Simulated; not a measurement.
# Formation energy and levels of the substitutional impurity Br_S in Al2HgS4 (I-4)

Charge states of Br_S in Al2HgS4 (I-4), set against the band edges. Model: a cell of 56 host atoms with 1 S taken out and 1 Br put in.

Method: place-levels on PBEsol runs: charge-transition levels and formation energies with image-charge correction and potential alignment at the atomic sites.

### 1. The structure

The cell holds 56 atoms: 16 Al, 8 Hg, 31 S and 1 Br. Its edges and angles: a = 12.839 Å, b = 12.839 Å, c = 12.839 Å, α = 129.2°, β = 129.2°, γ = 74.7°. It derives from Al2HgS4 (space group I-4). Nearest the centre at fractional (0.567, 0.296, 0.501): Br39 at 0.00 Å, Al36 at 2.26 Å, Al37 at 2.27 Å, Hg52 at 2.54 Å, S33 at 3.56 Å, S41 at 3.59 Å, S14 at 3.59 Å, S6 at 3.60 Å.

Screening for the image-charge correction: ε∞ = (6.12, 6.12, 5.71), ε0 = (10.48, 10.48, 9.47), computed on the host (DFPT, PBEsol).

The cell's shortest repeat is 11.0 Å.

### 2. What was run first

A transition level is the Fermi level at which two charge states cost the same, so each charge needs its own total energy, at its own relaxed structure.

Each atom starts 0.03 Å or so off its site in a random direction. Forces are taken at the zone centre alone. The cell holds 1 electron more than the neutral one, with a uniform background that keeps it neutral on the whole.

One state's input; the others differ in charge, spin, start and seed, and in occupations where the table says so.

The input, qm1.relax/input.yaml:

```yaml
crystal:
  lattice:
    - [-5.50830388, 5.50830388, 10.20565137]
    - [5.50830388, -5.50830388, 10.20565137]
    - [5.50830388, 5.50830388, -10.20565137]
  atoms:
    - { symbol: Al, position: [0.125, 0.375, 0.25] }
    - { symbol: Al, position: [0.25, 0.25, 0.0] }
[... 3 atom lines left out ...]
    - { symbol: S, position: [0.20421756, 0.20473551, 0.27160679] }
    - { symbol: S, position: [0.43312872, 0.43261077, 0.22839321] }
[... 1 atom line left out ...]
    - { symbol: Al, position: [0.25, 0.25, 0.5] }
[... 2 atom lines left out ...]
    - { symbol: S, position: [0.29526449, 0.06687128, 0.99948205] }
[... 1 atom line left out ...]
    - { symbol: S, position: [0.43312872, 0.43261077, 0.72839321] }
[... 4 atom lines left out ...]
    - { symbol: S, position: [0.29526449, 0.56687128, 0.49948205] }
[... 1 atom line left out ...]
    - { symbol: S, position: [0.43312872, 0.93261077, 0.22839321] }
[... 7 atom lines left out ...]
    - { symbol: Al, position: [0.625, 0.375, 0.25] }
[... 3 atom lines left out ...]
    - { symbol: S, position: [0.79526449, 0.06687128, 0.49948205] }
    - { symbol: S, position: [0.70421756, 0.20473551, 0.27160679] }
[... 1 atom line left out ...]
    - { symbol: Al, position: [0.625, 0.375, 0.75] }
    - { symbol: Al, position: [0.75, 0.25, 0.5] }
    - { symbol: Hg, position: [0.5, 0.0, 0.5] }
    - { symbol: Br, position: [0.56738923, 0.29578244, 0.50051795] }
[... 1 atom line left out ...]
    - { symbol: S, position: [0.70421756, 0.20473551, 0.77160679] }
    - { symbol: S, position: [0.93312872, 0.43261077, 0.72839321] }
    - { symbol: Al, position: [0.625, 0.875, 0.25] }
[... 8 atom lines left out ...]
    - { symbol: Hg, position: [0.5, 0.5, 0.5] }
[... 1 atom line left out ...]
    - { symbol: S, position: [0.79526449, 0.56687128, 0.99948205] }
    - { symbol: S, position: [0.70421756, 0.70473551, 0.77160679] }
    - { symbol: S, position: [0.93312872, 0.93261077, 0.72839321] }
  host:
    repeats: [2, 2, 2]
    atoms:
      - { symbol: Al, position: [0.25, 0.75, 0.5] }
      - { symbol: Al, position: [0.5, 0.5, 0.0] }
      - { symbol: Hg, position: [0.0, 0.0, 0.0] }
      - { symbol: S, position: [0.13477846, 0.59156487, 0.00103589] }
      - { symbol: S, position: [0.59052898, 0.13374256, 0.99896411] }
      - { symbol: S, position: [0.40843513, 0.40947102, 0.54321358] }
      - { symbol: S, position: [0.86625744, 0.86522154, 0.45678642] }
total_charge: -1
basis:
  ecutwfc: 420
  xc_grid: 2
hamiltonian:
  xc: pbesol
kpoints:
  mp_grid: { grid: [1, 1, 1] }
scf:
  occupations: { method: fixed }
  max_iter: 60
output:
  forces: true
  charged_corrections:
    epsilon: [6.12, 6.12, 5.71]
    static_epsilon: [10.48, 10.48, 9.47]
    defect_position: [0.572681, 0.29873, 0.506774]
relax:
  f_tol: 0.02
  max_steps: 80
  random_displacement: { amplitude: 0.03, seed: 9628 }
checkpoint:
  write: "../qm1.relax.run"
  compress: false
  write_wavefunctions: true
  write_every: 100000
```

Command:

```
$ dft run input.yaml --threads 4 --pin off --max-ram 6594MiB --backend cpu --events-out ev --progress --plain --runs-dir out
```

The run of this state that the levels use, under PBEsol:

The input, qm1.point/input.yaml:

```yaml
crystal:
  checkpoint: "../qm1.relax.run"
  host: checkpoint
total_charge: -1
basis:
  ecutwfc: 420
  xc_grid: 2
hamiltonian:
  xc: pbesol
kpoints:
  mp_grid: { grid: [1, 1, 1] }
scf:
  occupations: { method: fixed }
  max_iter: 60
output:
  forces: true
  eigenvalues: true
  charged_corrections:
    epsilon: [6.12, 6.12, 5.71]
    static_epsilon: [10.48, 10.48, 9.47]
    defect_position: [0.572681, 0.29873, 0.506774]
  eigenstates: { localisation: true }
  populations: true
  band_densities: [{ bands: [v1, v1] }, { bands: [c1, c1] }]
  write_density: true
  write_potential: true
  volumetric_format: npy
  elf: true
checkpoint:
  read: "../qm1.relax.run"
  write: "../qm1.point.run"
  compress: false
  write_wavefunctions: false
  write_every: 100000
```

Relaxations under PBEsol at the zone centre alone; times on 4 threads of AMD EPYC 9R45, shared host:

| charge | moment (μB) | occupations | outcome | steps | largest displacement against the far atoms (Å) | time |
| --- | --- | --- | --- | --- | --- | --- |
| −1 | 0 | fixed | converged | 9 | 0.62 | 23 s |
| 0 | 1 | fixed | converged | 7 | 0.60 | 31 s |
| +1 | 0 | fixed | converged | 6 | 0.61 | 15 s |

Single points under PBEsol at the zone centre alone; times on 4 threads of AMD EPYC 9R45, shared host:

| charge | moment (μB) | occupations | outcome | time |
| --- | --- | --- | --- | --- |
| −1 | 0 | fixed | converged | 3 s |
| 0 | 1 | fixed | converged | 8.4 s |
| +1 | 0 | fixed | converged | 3 s |

Distances (Å) from Br39 to the nearest atoms after relaxation with PBEsol:

| charge | moment (μB) | 1. | 2. | 3. | 4. | 5. | 6. |
| --- | --- | --- | --- | --- | --- | --- | --- |
| −1 | 0 | Al 2.48 | Al 2.48 | Hg 3.06 | S 3.61 | S 3.62 | S 3.62 |
| 0 | 1 | Al 2.48 | Al 2.48 | Hg 3.07 | S 3.61 | S 3.62 | S 3.63 |
| +1 | 0 | Al 2.47 | Al 2.48 | Hg 3.09 | S 3.62 | S 3.62 | S 3.64 |

### 3. Levels against the band edges, PBEsol

A charged cell interacts with its images and the background, and its potential has another zero than the host's. place-levels removes the first by a point-charge model, screened by the static dielectric constant since the ions have relaxed around the charge, and the second by comparing potentials at atoms far from the defect.

The host is a run of the defect-free crystal in the same cutoffs, grids and k-points, so that basis and sampling errors cancel in part in the differences. The host is run in a cell of 7 atoms on a matching mesh. Its band edges are searched through the zone by a band path, so the gap is smaller than, or equal to, that on the mesh. Chemical potentials are energies per atom of S (S12 rings, Pnnm, not the stable S8 form) and Br (solid Br2 (Cmce)), run with the same functional and cutoff.

The input, levels.point.yaml:

```yaml
host:
  run: host.point.run
states: [qm1.point.run, q0_M1.point.run, qp1.point.run]
geometry_from:
  qm1.point.run: qm1.relax.run
  q0_M1.point.run: q0_M1.relax.run
  qp1.point.run: qp1.relax.run
  host.point.run: host.relax.run
chemical_potentials:
  S:
    energy: -884.879081
    dataset: "<sha256 of the dataset>"
  Br:
    energy: -2736.47272
    dataset: "<sha256 of the dataset>"
```

Command:

```
$ dft place-levels levels.point.yaml -- --threads 4 --pin off --max-ram 6594MiB
```

Numbers of over 12 decimals in the logs are rounded to 6 here.

The program printed:

```text
[... repeated set-up lines and file paths are left out, and long positions are rounded to six places ...]
(+1/0) 1.948 eV above the valence edge, 0.197 eV under the conduction edge
(0/-1) 2.151 eV above the valence edge, in the conduction band
formation energy of charge +1: -1.013 eV with the Fermi level at the valence edge
formation energy of charge 0: +0.935 eV with the Fermi level at the valence edge
formation energy of charge -1: +3.085 eV with the Fermi level at the valence edge
  edges by pbesol, gap 2.144 eV; the host is sampled to repeats of 11.02 Å
  the defect's cells are sampled to repeats of 11.02 Å, like sampling
  charge +1: -147956.9116 eV with its correction of +0.216 eV, at epsilon [10.48, 10.48, 9.47], aligned at sites: +0.0257 eV, mean over 29 atomic sites at or beyond 5.51 Å from the host's site at [0.5674, 0.2962, 0.5007] by the defect at [0.5727, 0.2987, [...]
  charge 0: +0.000 eV for its dipole among its images, +0.008 omitted
  charge -1: -147942.8768 eV with its correction of -0.002 eV, at epsilon [10.48, 10.48, 9.47], aligned at sites: +0.1924 eV, mean over 29 atomic sites at or beyond 5.51 Å from the host's site at [0.5674, 0.2962, 0.5007] by the defect at [0.5727, 0.2987, [...]
  of states[2] (qp1.point.run): how wide its charge is, is not read beside other atoms or cores, and a band state would take no correction. [...]
  of states[1] (q0_M1.point.run): its only k-point is the zone centre, where a defect's energies can be off by tenths of an eV or more: see "From the zone centre to a mesh" in the quickstart; [...]
  of states[0] (qm1.point.run): how wide its charge is, is not read beside other atoms or cores, and a band state would take no correction. [...]
```

Wall time 0.11 s (4 threads of AMD EPYC 9R45, shared host).

Under PBEsol the gap is 2.14 eV, (+1/0) 1.95, (0/−1) 2.15 (outside the gap) eV.

Levels between the charges placed, in eV above the valence top:

|  | gap (eV) | (+1/0) | (0/−1) |
| --- | --- | --- | --- |
| PBEsol | 2.14 | 1.95 | 2.15 |

Corrections by state:

| charge | moment (μB) | image terms and alignment (eV) | band filling (eV) | ε used | over the lowest of its charge, as the program ranks them, band filling apart (eV) |
| --- | --- | --- | --- | --- | --- |
| +1 | 0.0 | 0.216 | - | principal values (9.47, 10.48, 10.48) | 0.000 |
| 0 | 1.0 | 0.000 | - | - | 0.000 |
| −1 | 0.0 | -0.002 | - | principal values (9.47, 10.48, 10.48) | 0.000 |

From the program's caveats on the states, each cut to its opening words:

- charge +1, −1: how wide its charge is, is not read beside other atoms or cores, and a band state would take no correction
- charge +1, 0 (1 μB), −1: its only k-point is the zone centre, where a defect's energies can be off by tenths of an eV or more
- charge +1: its displacements don't fall off away from the defect: farther atoms stand 0.037 Å off the host's places
- charge 0 (1 μB), −1: its displacements don't fall off away from the defect: farther atoms stand 0.035 Å off the host's places
- charge 0 (1 μB): flagged: stability check not made

Chemical potentials of the elements' reference phases, run alike. Formation energies (elemental references), with the Fermi level at the valence top and at the conduction bottom (gap 2.14 eV):

| charge | at valence top (eV) | at conduction bottom (eV) | correction included (eV) |
| --- | --- | --- | --- |
| +1 | -1.01 | 1.13 | 0.22 |
| 0 | 0.93 | 0.93 | 0.00 |
| −1 | 3.09 | 0.94 | 0.00 |

| Fermi level (eV) | lowest formation energy (eV) |
| --- | --- |
| 0.00 | -1.01 |
| 0.19 | -0.82 |
| 0.39 | -0.62 |
| 0.58 | -0.43 |
| 0.78 | -0.23 |
| 0.97 | -0.04 |
| 1.17 | 0.16 |
| 1.37 | 0.35 |
| 1.56 | 0.55 |
| 1.75 | 0.74 |
| 1.95 | 0.93 |
| 2.14 | 0.93 |

### 4. place-levels, LDA

LDA on the same structure is run to see how far the result rests on the functional, though not on the errors that semilocal functionals share.

The input, qm1.lda/input.yaml:

```yaml
crystal:
  checkpoint: "../qm1.relax.run"
  host: checkpoint
total_charge: -1
basis:
  ecutwfc: 420
  xc_grid: 2
hamiltonian:
  xc: lda
kpoints:
  mp_grid: { grid: [1, 1, 1] }
scf:
  occupations: { method: fermi_dirac, width: 0.01 }
  max_iter: 60
output:
  forces: true
  eigenvalues: true
  charged_corrections:
    epsilon: [6.12, 6.12, 5.71]
    static_epsilon: [10.48, 10.48, 9.47]
    defect_position: [0.572681, 0.29873, 0.506774]
checkpoint:
  write: "../qm1.lda.run"
  compress: false
  write_wavefunctions: false
  write_every: 100000
```

Run time: 4.2 s. Hardware: 4 threads; peak memory 1.4 GiB.

The input, levels.lda.yaml:

```yaml
host:
  run: host.lda.run
states: [qm1.lda.run, q0_M1.lda.run, qp1.lda.run]
geometry_from:
  qm1.lda.run: qm1.relax.run
  q0_M1.lda.run: q0_M1.relax.run
  qp1.lda.run: qp1.relax.run
  host.lda.run: host.relax.run
```

Command:

```
$ dft place-levels levels.lda.yaml -- --threads 4 --pin off --max-ram 6594MiB
```

The program printed:

```text
(+1/0) 1.875 eV above the valence edge, 0.174 eV under the conduction edge
(0/-1) 2.072 eV above the valence edge, in the conduction band
  edges by lda, gap 2.049 eV; the host is sampled to repeats of 11.02 Å
[... the lines on each state left out ...]
```

Wall time 0.13 s (4 threads).

Under LDA the gap is 2.05 eV, (+1/0) 1.87, (0/−1) 2.07 (outside the gap) eV; the stage before (PBEsol) gave a gap of 2.14 eV and levels within 0.08 eV of these.

### 5. Another choice

A choice is tested by changing it alone.

levels.try1.yaml is levels.point.yaml with these lines changed:

```diff
+epsilon: 500.0
+static_epsilon: 500.0
```

Command:

```
$ dft place-levels levels.try1.yaml -- --threads 4 --pin off --max-ram 6594MiB
```

The program printed:

```text
(+1/0) 2.072 eV above the valence edge, 0.072 eV under the conduction edge; not on the lower envelope
(0/-1) 2.023 eV above the valence edge, 0.121 eV under the conduction edge; not on the lower envelope
[...]
formation energy of charge +1: -1.137 eV with the Fermi level at the valence edge
formation energy of charge 0: +0.935 eV with the Fermi level at the valence edge
formation energy of charge -1: +2.958 eV with the Fermi level at the valence edge
  edges by pbesol, gap 2.144 eV; the host is sampled to repeats of 11.02 Å
[... the lines on each state left out ...]
```

The job ended after 0.14 s (4 threads of AMD EPYC 9R45 (Zen 5), shared host).

The change: a very large dielectric constant, which removes the point-charge term and changes the alignment.

Levels in eV above the valence top; the changed ones are not the defect's:

|  | gap (eV) | (+1/0) | (0/−1) |
| --- | --- | --- | --- |
| changed | 2.14 | 2.07 | 2.02 |
| as set up | 2.14 | 1.95 | 2.15 |

The largest shift is 0.13 eV.

### 6. The ladder

Levels between neighbouring charges, in eV above each run's own valence top:

|  | gap (eV) | (+1/0) | (0/−1) | CPU time a state at this stage (restarts are quicker than cold starts) |
| --- | --- | --- | --- | --- |
| PBEsol, zone centre alone | 2.14 | 1.95 | 2.15 | 17 s |
| LDA on PBEsol structures, zone centre alone | 2.05 | 1.87 | 2.07 | 21 s |

### 7. Results

```
gap of the host                                                             : 2.14 eV (PBEsol)
level (plus 1/0)                                                            : 1.95 eV above the valence top
level (0/minus 1)                                                           : 2.15 eV above the valence top, past the conduction bottom
lowest of the charges placed, just above the valence top (0.02 eV)          : +1
lowest of the charges placed, just below the conduction bottom (0.02 eV)    : 0
lowest formation energy at mid-gap of the charges run, elemental references : 0.06 eV
```

**Reading.** Of the charges placed (−1, 0 and +1), the lowest changes at 1.95 eV (+1/0) above the valence top, in a gap of 2.14 eV. (+1/0) lies nearer to a band edge than the share of the finite-size correction in it (0.22 eV), and that correction holds for a localised charge alone. (0/−1) lies 0.01 eV from a band edge, less than the doubt on such levels. Charges above +1 were not placed, so these runs say nothing of levels that involve them. States placed: +1 at 0 μB; 0 at 1 μB; −1 at 0 μB. Other spin states or structures, where not listed, weren't placed. Br is taken at its element; compounds, which aren't counted here, bound the chemical potentials and would shift these formation energies. Limits: sampling at the zone centre alone can move energies of charged and open-shell states by tenths of an eV or more in cells of this size; PBEsol makes the gap too small and tends to spread out bound carriers; spin–orbit coupling, which can matter with heavy atoms, is left out.

[Logs are printed without paths, hosts, clocks, repeated set-up lines and the standing remarks that a program may print on its own settings, such as how far it seeks lower states.]

[Hosts, paths, dates, database ids (printed as entryN), source tags and the programs' standing remarks are cut or masked in the printed files.]

[Where a table of states has a column of steps, it counts the stored structures, which are thinned; the runs took as many ionic steps or more.]

[A defect's name tells the site on which it was built; relaxed atoms can leave that site.]

[For some hosts the program warned that the k-mesh of the response run may be too coarse for force constants and the static dielectric constant; such warnings are not shown here.]
